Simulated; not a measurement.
# GaN (F-43m):Zn_Ga, thermodynamic levels from a 54-atom cell

Aim: at which Fermi levels does Zn_Ga in GaN (F-43m) change its charge? The model is a cell of 54 host atoms with 1 Ga taken out and 1 Zn put in.

Program: an electronic-structure code. Level of theory: place-levels on r2SCAN runs: charge-transition levels and formation energies with image-charge correction and potential alignment at the atomic sites; PAW set soft_1. Results are calculated unless marked as measured.

## 1. The structure

The cell holds 54 atoms: 26 Ga, 27 N and 1 Zn. Cell: a = 9.542 Å, b = 9.542 Å, c = 9.542 Å, α = 60.0°, β = 60.0°, γ = 60.0°. It derives from GaN (space group F-43m). Nearest the centre at fractional (0.333, 0.667, 0.667): Zn35 at 0.00 Å, N30 at 1.95 Å, N18 at 1.95 Å, N34 at 1.95 Å, N36 at 1.95 Å, Ga33 at 3.18 Å, Ga51 at 3.18 Å, Ga29 at 3.18 Å.

As a file:

```xyz
54
Lattice="0.0000 6.7473 6.7473 6.7473 0.0000 6.7473 6.7473 6.7473 0.0000" Properties=species:S:1:pos:R:3 pbc="T T T"
Ga    0.0000    0.0000    0.0000
N     1.1245    1.1245    1.1245
Ga    2.2491    2.2491    0.0000
N     3.3736    3.3736    1.1245
Ga    4.4982    4.4982    0.0000
N     5.6227    5.6227    1.1245
Ga    2.2491    0.0000    2.2491
N     3.3736    1.1245    3.3736
Ga    4.4982    2.2491    2.2491
N     5.6227    3.3736    3.3736
Ga    6.7473    4.4982    2.2491
N     7.8718    5.6227    3.3736
Ga    4.4982    0.0000    4.4982
N     5.6227    1.1245    5.6227
Ga    6.7473    2.2491    4.4982
N     7.8718    3.3736    5.6227
Ga    8.9964    4.4982    4.4982
N    10.1209    5.6227    5.6227
Ga    0.0000    2.2491    2.2491
N     1.1245    3.3736    3.3736
Ga    2.2491    4.4982    2.2491
N     3.3736    5.6227    3.3736
Ga    4.4982    6.7473    2.2491
N     5.6227    7.8718    3.3736
Ga    2.2491    2.2491    4.4982
N     3.3736    3.3736    5.6227
Ga    4.4982    4.4982    4.4982
N     5.6227    5.6227    5.6227
Ga    6.7473    6.7473    4.4982
N     7.8718    7.8718    5.6227
Ga    4.4982    2.2491    6.7473
N     5.6227    3.3736    7.8718
Ga    6.7473    4.4982    6.7473
N     7.8718    5.6227    7.8718
Zn    8.9964    6.7473    6.7473
N    10.1209    7.8718    7.8718
Ga    0.0000    4.4982    4.4982
N     1.1245    5.6227    5.6227
Ga    2.2491    6.7473    4.4982
N     3.3736    7.8718    5.6227
Ga    4.4982    8.9964    4.4982
N     5.6227   10.1209    5.6227
Ga    2.2491    4.4982    6.7473
N     3.3736    5.6227    7.8718
Ga    4.4982    6.7473    6.7473
N     5.6227    7.8718    7.8718
Ga    6.7473    8.9964    6.7473
N     7.8718   10.1209    7.8718
Ga    4.4982    4.4982    8.9964
N     5.6227    5.6227   10.1209
Ga    6.7473    6.7473    8.9964
N     7.8718    7.8718   10.1209
Ga    8.9964    8.9964    8.9964
N    10.1209   10.1209   10.1209
```

The host's dielectric constants go in as inputs: 6.00 for the electrons alone, 10.56 with the ions, computed on the host (DFPT, PBEsol, on the r2SCAN cell), and a cell off the functional's own equilibrium shifts the ionic part.

The cell's shortest repeat is 9.5 Å.

## 2. Charge states

Levels follow from differences of total energies between charge states, each relaxed by itself.

Each atom starts 0.05 Å or so off its site in a random direction: a symmetric start keeps its symmetry, and would miss off-centre moves and Jahn–Teller distortions. Forces are taken on a 2×2×2 shifted mesh. The cell holds 1 electron more than the neutral one, with a uniform background that keeps it neutral on the whole.

The sampling was tested on the host first: at the k-points planned (1x1x1 shifted 0.25 0.25 0.25) its energy lies 0.067 eV an atom from the dense-mesh value, so the final energies take a denser sampling.

One state's input; the others differ in charge, spin, start and seed, and in occupations where the table says so.

qm1.relax/input.yaml reads:

```yaml
crystal:
  lattice:
    - [0.0, 6.74729083, 6.74729083]
    - [6.74729083, 0.0, 6.74729083]
    - [6.74729083, 6.74729083, 0.0]
  atoms:
    - { symbol: Ga, position: [0.0, 0.0, 0.0] }
    - { symbol: "N", position: [0.08333333, 0.08333333, 0.08333333] }
    - { symbol: Ga, position: [0.0, 0.0, 0.33333333] }
    - { symbol: "N", position: [0.08333333, 0.08333333, 0.41666667] }
    - { symbol: Ga, position: [0.0, 0.0, 0.66666667] }
    - { symbol: "N", position: [0.08333333, 0.08333333, 0.75] }
    - { symbol: Ga, position: [0.0, 0.33333333, 0.0] }
    - { symbol: "N", position: [0.08333333, 0.41666667, 0.08333333] }
    - { symbol: Ga, position: [0.0, 0.33333333, 0.33333333] }
    - { symbol: "N", position: [0.08333333, 0.41666667, 0.41666667] }
    - { symbol: Ga, position: [0.0, 0.33333333, 0.66666667] }
    - { symbol: "N", position: [0.08333333, 0.41666667, 0.75] }
    - { symbol: Ga, position: [0.0, 0.66666667, 0.0] }
    - { symbol: "N", position: [0.08333333, 0.75, 0.08333333] }
    - { symbol: Ga, position: [0.0, 0.66666667, 0.33333333] }
    - { symbol: "N", position: [0.08333333, 0.75, 0.41666667] }
    - { symbol: Ga, position: [0.0, 0.66666667, 0.66666667] }
    - { symbol: "N", position: [0.08333333, 0.75, 0.75] }
    - { symbol: Ga, position: [0.33333333, 0.0, 0.0] }
    - { symbol: "N", position: [0.41666667, 0.08333333, 0.08333333] }
    - { symbol: Ga, position: [0.33333333, 0.0, 0.33333333] }
    - { symbol: "N", position: [0.41666667, 0.08333333, 0.41666667] }
    - { symbol: Ga, position: [0.33333333, 0.0, 0.66666667] }
    - { symbol: "N", position: [0.41666667, 0.08333333, 0.75] }
    - { symbol: Ga, position: [0.33333333, 0.33333333, 0.0] }
    - { symbol: "N", position: [0.41666667, 0.41666667, 0.08333333] }
    - { symbol: Ga, position: [0.33333333, 0.33333333, 0.33333333] }
    - { symbol: "N", position: [0.41666667, 0.41666667, 0.41666667] }
    - { symbol: Ga, position: [0.33333333, 0.33333333, 0.66666667] }
    - { symbol: "N", position: [0.41666667, 0.41666667, 0.75] }
    - { symbol: Ga, position: [0.33333333, 0.66666667, 0.0] }
    - { symbol: "N", position: [0.41666667, 0.75, 0.08333333] }
    - { symbol: Ga, position: [0.33333333, 0.66666667, 0.33333333] }
    - { symbol: "N", position: [0.41666667, 0.75, 0.41666667] }
    - { symbol: Zn, position: [0.33333333, 0.66666667, 0.66666667] }
    - { symbol: "N", position: [0.41666667, 0.75, 0.75] }
    - { symbol: Ga, position: [0.66666667, 0.0, 0.0] }
    - { symbol: "N", position: [0.75, 0.08333333, 0.08333333] }
    - { symbol: Ga, position: [0.66666667, 0.0, 0.33333333] }
    - { symbol: "N", position: [0.75, 0.08333333, 0.41666667] }
    - { symbol: Ga, position: [0.66666667, 0.0, 0.66666667] }
    - { symbol: "N", position: [0.75, 0.08333333, 0.75] }
    - { symbol: Ga, position: [0.66666667, 0.33333333, 0.0] }
    - { symbol: "N", position: [0.75, 0.41666667, 0.08333333] }
    - { symbol: Ga, position: [0.66666667, 0.33333333, 0.33333333] }
    - { symbol: "N", position: [0.75, 0.41666667, 0.41666667] }
    - { symbol: Ga, position: [0.66666667, 0.33333333, 0.66666667] }
    - { symbol: "N", position: [0.75, 0.41666667, 0.75] }
    - { symbol: Ga, position: [0.66666667, 0.66666667, 0.0] }
    - { symbol: "N", position: [0.75, 0.75, 0.08333333] }
    - { symbol: Ga, position: [0.66666667, 0.66666667, 0.33333333] }
    - { symbol: "N", position: [0.75, 0.75, 0.41666667] }
    - { symbol: Ga, position: [0.66666667, 0.66666667, 0.66666667] }
    - { symbol: "N", position: [0.75, 0.75, 0.75] }
  host:
    repeats: [3, 3, 3]
    atoms:
      - { symbol: Ga, position: [0.0, 0.0, 0.0] }
      - { symbol: "N", position: [0.25, 0.25, 0.25] }
total_charge: -1
basis:
  ecutwfc: 500
  xc_grid: 2
hamiltonian:
  xc: r2scan
  pseudopotentials: { kind: paw, paw: { folder: soft_1 } }
kpoints:
  mp_grid: { grid: [2, 2, 2], shift: [0.5, 0.5, 0.5] }
scf:
  occupations: { method: fixed }
  max_iter: 80
output:
  forces: true
  charged_corrections:
    epsilon: 6.0
    static_epsilon: 10.56
    defect_position: [0.333333, 0.666667, 0.666667]
relax:
  f_tol: 0.02
  max_steps: 80
  random_displacement: { amplitude: 0.05, seed: 4348 }
checkpoint:
  write: "../qm1.relax.run"
  compress: false
  write_wavefunctions: true
  write_every: 100000
```

The run is started by

```console
dft run input.yaml --threads 4 --pin off --max-ram 15073MiB --backend cpu --events-out ev --progress --plain --runs-dir out
```

The run of this state that the levels use, under r2SCAN:

qm1.point/input.yaml reads:

```yaml
crystal:
  checkpoint: "../qm1.relax.run"
  host: checkpoint
total_charge: -1
basis:
  ecutwfc: 500
  xc_grid: 2
hamiltonian:
  xc: r2scan
  pseudopotentials: { kind: paw, paw: { folder: soft_1 } }
kpoints:
  mp_grid: { grid: [2, 2, 2], shift: [0.5, 0.5, 0.5] }
scf:
  occupations: { method: fixed }
  max_iter: 80
output:
  forces: true
  eigenvalues: true
  charged_corrections:
    epsilon: 6.0
    static_epsilon: 10.56
    defect_position: [0.333333, 0.666667, 0.666667]
  eigenstates: { localisation: true }
  populations: true
  band_densities: [{ bands: [v1, v1] }, { bands: [c1, c1] }]
  write_density: true
  write_potential: true
  volumetric_format: npy
checkpoint:
  read: "../qm1.relax.run"
  write: "../qm1.point.run"
  compress: false
  write_wavefunctions: false
  write_every: 100000
```

Relaxations under r2SCAN at a 2×2×2 shifted mesh; times on 4 threads of Arm Neoverse V1, shared host:

```csv
charge,moment (μB),occupations,outcome,steps,largest displacement against the far atoms (Å),time
−1,0,fixed,converged,4,0.06,4.9 min
0,1,fixed,converged,9,0.06,22 min
+1,0,fixed,converged,5,0.06,9.3 min
+1,2,fixed,converged,4,0.06,11 min
```

Single points under r2SCAN at a 2×2×2 shifted mesh; times on 4 threads of Arm Neoverse V1, shared host:

```
charge  moment (μB)  occupations    outcome     time
    −1            0        fixed  converged     58 s
     0            1        fixed  converged  2.1 min
    +1            0        fixed  converged     75 s
    +1            2        fixed  converged  2.3 min
```

Distances (Å) from Zn35 to the nearest atoms after relaxation with r2SCAN:

```
charge  moment (μB)      1.      2.      3.      4.       5.       6.
    −1            0  N 2.01  N 2.01  N 2.01  N 2.01  Ga 3.17  Ga 3.17
     0            1  N 1.98  N 2.01  N 2.01  N 2.02  Ga 3.16  Ga 3.16
    +1            0  N 1.97  N 2.01  N 2.01  N 2.01  Ga 3.16  Ga 3.16
    +1            2  N 2.00  N 2.00  N 2.00  N 2.01  Ga 3.17  Ga 3.18
```

## 3. place-levels, r2SCAN

A charged cell interacts with its images and the background, and its potential has another zero than the host's. place-levels removes the first by a point-charge model, screened by the static dielectric constant since the ions have relaxed around the charge, and the second by comparing potentials at atoms far from the defect.

The host is a run of the defect-free crystal in the same cutoffs, grids and k-points, so that basis and sampling errors cancel in part in the differences. The host is run in a cell of 2 atoms on a matching mesh. Its band edges are searched through the zone by a band path, so the gap is smaller than, or equal to, that on the mesh. Chemical potentials are energies per atom of Ga (alpha-Ga (Cmce)) and Zn (hcp), run with the same functional and cutoff.

levels.point.yaml reads:

```yaml
host:
  run: host.point.run
states: [qm1.point.run, q0_M1.point.run, qp1.point.run, qp1_M2.point.run]
geometry_from:
  qm1.point.run: qm1.relax.run
  q0_M1.point.run: q0_M1.relax.run
  qp1.point.run: qp1.relax.run
  qp1_M2.point.run: qp1_M2.relax.run
  host.point.run: host.relax.run
chemical_potentials:
  Ga:
    energy: -3790.270342
    dataset: <sha256 of the dataset>
  Zn:
    energy: -3325.676395
    dataset: "<sha256 of the dataset>"
epsilon: 6.0
static_epsilon: 10.56
vertical:
  - { from: qm1.point.run, to: qm1.point_neutral.run }
  - { from: qp1.point.run, to: qp1.point_neutral.run }
  - { from: qp1_M2.point.run, to: qp1_M2.point_neutral.run }
```

The run is started by

```console
dft place-levels levels.point.yaml -- --threads 4 --pin off --max-ram 15073MiB
```

Numbers of over 12 decimals in the logs are rounded to 6 here.

What it wrote:

```text
[... repeated set-up lines and file paths are left out, and long positions are rounded to six places ...]
(+1/0) 0.000 eV above the valence edge (-0.167 eV without the band-filling correction), 2.168 eV under the conduction edge
(0/-1) 0.277 eV above the valence edge, 1.892 eV under the conduction edge
formation energy of charge +1: +2.607 eV with the Fermi level at the valence edge
formation energy of charge 0: +2.607 eV with the Fermi level at the valence edge
formation energy of charge -1: +2.884 eV with the Fermi level at the valence edge
vertical -1 to 0: no energy, since no alignment is typed
  the change from vertical[0].from (qm1.point.run) to vertical[0].to (qm1.point_neutral.run): by its potential at epsilon 6 it stands at 0.391 0.735 0.734, with an rms radius of about 3.2 Å (1.9 1.8 1.8 Å across the planes of the cell's vectors); [...]
vertical +1 to 0: no energy, since no alignment is typed
  the change from vertical[1].from (qp1.point.run) to vertical[1].to (qp1.point_neutral.run): by its potential at epsilon 6 it stands at 0.415 0.750 0.735, with an rms radius of about 4.2 Å (2.3 2.3 2.7 Å across the planes of the cell's vectors); [...]
vertical +1 to 0: no energy, since no alignment is typed
  the change from vertical[2].from (qp1_M2.point.run) to vertical[2].to (qp1_M2.point_neutral.run): by its potential at epsilon 6 it stands at 0.413 0.747 0.743, with an rms radius of about 2.8 Å (1.5 1.6 1.7 Å across the planes of the cell's vectors); [...]
  edges by r2scan, gap 2.168 eV; the host is sampled to repeats of 19.08 Å
  the defect's cells are sampled to repeats of 19.08 Å, like sampling
  charge +1: -112304.2400 eV with its correction of +0.021 eV, at epsilon 10.56, aligned at sites: -0.2103 eV, mean over 19 atomic sites at or beyond 4.77 Å from the defect at [0.3333, 0.6667, 0.6667], with +0.000000 for the charge's moments and without [...]
  charge 0: +0.000 eV for its dipole among its images, +0.020 omitted
  charge -1: -112285.2313 eV with its correction of +0.264 eV, at epsilon 10.56, aligned at sites: -0.0321 eV, mean over 19 atomic sites at or beyond 4.77 Å from the defect at [0.3333, 0.6667, 0.6667], with +0.000000 for the charge's moments and without [...]
  charge +1: states[2] (qp1.point.run) stands 0.034 eV higher, with a moment of 0.00 μB against 2.00
  of states[3] (qp1_M2.point.run): it parts from the run at its places by a charge that spreads by about 1.7 Å along one vector (1.3 Å or more is wide), by its potential at epsilon 6, taken for that of held ions (one typed too small widens it), where the cell [...]
  of states[1] (q0_M1.point.run): band_overlap_at_count; stability_check_not_made; of the run under geometry_from: band_overlap_at_count
  of states[0] (qm1.point.run): it parts from the run at its places by a charge that spreads by about 1.9 Å along one vector (1.3 Å or more is wide), by its potential at epsilon 6, taken for that of held ions (one typed too small widens it), where the cell [...]
  of states[2] (qp1.point.run): it parts from the run at its places by a charge that spreads by about 2.7 Å along one vector (1.3 Å or more is wide), by its potential at epsilon 6, taken for that of held ions (one typed too small widens it), where the cell [...]
  of vertical[0].from (qm1.point.run): it parts from the run at its places by a charge that spreads by about 1.9 Å along one vector (1.3 Å or more is wide), by its potential at epsilon 6, taken for that of held ions (one typed too small widens it), where the [...]
  of vertical[0].to (qm1.point_neutral.run): band_overlap_at_count; stability_check_not_made
  of vertical[1].from (qp1.point.run): band_overlap_at_count; unresolved_pair_at_count; of the run under geometry_from: band_overlap_at_count; of the run under geometry_from: unresolved_pair_at_count; [...]
  of vertical[1].to (qp1.point_neutral.run): band_overlap_at_count; stability_check_not_made
  of vertical[2].from (qp1_M2.point.run): stability_check_not_made; [...]
  of vertical[2].to (qp1_M2.point_neutral.run): it set out from the moments of a save, which an earlier run chose (saved_moments_taken); band_overlap_at_count; stability_check_not_made
```

Elapsed: 0.41 s, on 4 threads of Arm Neoverse V1, shared host.

Levels between the charges placed, in eV above the valence top:

|  | gap (eV) | (+1/0) | (0/−1) |
| --- | --- | --- | --- |
| r2SCAN | 2.17 | 0.00 | 0.28 |

Corrections by state:

```csv
charge,moment (μB),image terms and alignment (eV),band filling (eV),ε used,"over the lowest of its charge, as the program ranks them, band filling apart (eV)"
+1,2.0,0.021,-0.167,10.56,0.000
0,1.0,0.000,-,-,0.000
−1,0.0,0.264,-,10.56,0.000
+1,0.0,-0.003,-,10.56,0.034
```

The charged structures listed were also run neutral, and place-levels reads from each pair, by the potential or the spins, how wide the charge is by which they differ; that can be the carrier of either run.

| charge | rms radius (Å) | spread where it is widest against the cell (Å) | wide from (Å) | reading |
| --- | --- | --- | --- | --- |
| +1 | 2.8 | 1.74 | 1.35 | wide |
| −1 | 3.2 | 1.94 | 1.35 | wide |

The neutral runs of these pairs need not share the spin of the lowest neutral state, and very wide values only mean spread over the cell.

From the program's caveats on the states, each cut to its opening words:

- charge +1 (2 μB): it parts from the run at its places by a charge that spreads by about 1.7 Å along one vector (1.3 Å or more is wide), by its potential at epsilon 6, taken for [...]
- charge +1 (2 μB): a band-filling correction moves a carrier to the host's band edge, which changes its energy by -0.167 eV
- charge +1 (2 μB): its alignment with the host at atomic sites is doubtful: the mean over the far sites moves by -0.1137 eV from their farther parts to their nearer, more than [...]
- charge +1 (2 μB), 0 (1 μB): flagged: stability check not made
- charge 0 (1 μB), +1: filled levels lie above empty ones at the fixed electron count
- charge −1: it parts from the run at its places by a charge that spreads by about 1.9 Å along one vector (1.3 Å or more is wide), by its potential at epsilon 6, taken for [...]
- charge −1: its alignment with the host at atomic sites is doubtful: the mean over the far sites moves by +0.1319 eV from their farther parts to their nearer, more than [...]
- charge +1: it parts from the run at its places by a charge that spreads by about 2.7 Å along one vector (1.3 Å or more is wide), by its potential at epsilon 6, taken for [...]
- charge +1: flagged: unresolved pair at count

The host's formation energy from the elements is -0.646 eV per atom; it sets how far the chemical potentials can move.

Limit set by the element alone; other compounds of these elements are not counted. Chemical potentials from the elements' reference states: Ga 0.00 eV, N -1.29 eV, Zn 0.00 eV. Formation energies (Ga-rich), with the Fermi level at the valence top and at the conduction bottom (gap 2.17 eV):

```
charge  at valence top (eV)  at conduction bottom (eV)  correction included (eV)
    +1                 2.61                       4.78                     -0.15
     0                 2.61                       2.61                      0.00
    −1                 2.88                       0.72                      0.26
```

```tsv
Fermi level (eV)	lowest formation energy (eV)
0.00	2.61
0.20	2.61
0.39	2.49
0.59	2.29
0.79	2.10
0.98	1.90
1.18	1.70
1.38	1.50
1.58	1.31
1.77	1.11
1.97	0.91
2.17	0.72
```

Limit set by the element alone; other compounds of these elements are not counted. Chemical potentials from the elements' reference states: N 0.00 eV, Ga -1.29 eV, Zn 0.00 eV. Formation energy by charge state (N-rich; gap 2.17 eV):

```
charge  at valence top (eV)  at conduction bottom (eV)  correction included (eV)
    +1                 1.32                       3.48                     -0.15
     0                 1.32                       1.32                      0.00
    −1                 1.59                      -0.58                      0.26
```

| Fermi level (eV) | lowest formation energy (eV) |
| --- | --- |
| 0.00 | 1.32 |
| 0.20 | 1.32 |
| 0.39 | 1.20 |
| 0.59 | 1.00 |
| 0.79 | 0.80 |
| 0.98 | 0.61 |
| 1.18 | 0.41 |
| 1.38 | 0.21 |
| 1.58 | 0.01 |
| 1.77 | -0.18 |
| 1.97 | -0.38 |
| 2.17 | -0.58 |

## 4. Summary of results

- gap of the host: 2.17 eV (r2SCAN)
- level (plus 1/0): 0.00 eV above the valence top (-0.17 eV above the valence top without the band-filling term)
- level (0/minus 1): 0.28 eV above the valence top
- lowest of the charges placed, just above the valence top (0.02 eV): 0
- lowest of the charges placed, just below the conduction bottom (0.02 eV): −1
- lowest formation energy at mid-gap of the charges run, Ga-rich: 1.80 eV
- lowest formation energy at mid-gap of the charges run, N-rich: 0.51 eV

In words: Of the charges placed (−1, 0 and +1), the lowest changes at 0.28 eV (0/−1) above the valence top, in a gap of 2.17 eV. Charges below −1 were not placed, so these runs say nothing of levels that involve them. States placed: +1 at 2 μB and 0 μB; 0 at 1 μB; −1 at 0 μB. Other spin states or structures, where not listed, weren't placed. The program finds carriers beyond a band edge of the host and adds a band-filling term at charge +1 (-0.17 eV); steps to such a charge show no bound level, and a defect level inside a band would be read the same way. Zn is taken at its element; compounds, which aren't counted here, bound the chemical potentials and would shift these formation energies. The program doubts the alignment of potentials for at least one state, a sign that the cell is small. What this leaves open: r2SCAN makes the gap too small and tends to spread out bound carriers; where a gas molecule sets a chemical potential or the host's formation energy, its binding is uncorrected.

[Logs are printed without paths, hosts, clocks, repeated set-up lines and the standing remarks that a program may print on its own settings, such as how far it seeks lower states.]

[Hosts, paths, dates, database ids (printed as entryN), source tags and the programs' standing remarks are cut or masked in the printed files.]

[Where a table of states has a column of steps, it counts the stored structures, which are thinned; the runs took as many ionic steps or more.]

[A defect's name tells the site on which it was built; relaxed atoms can leave that site.]

[For some hosts the program warned that the k-mesh of the response run may be too coarse for force constants and the static dielectric constant; such warnings are not shown here.]
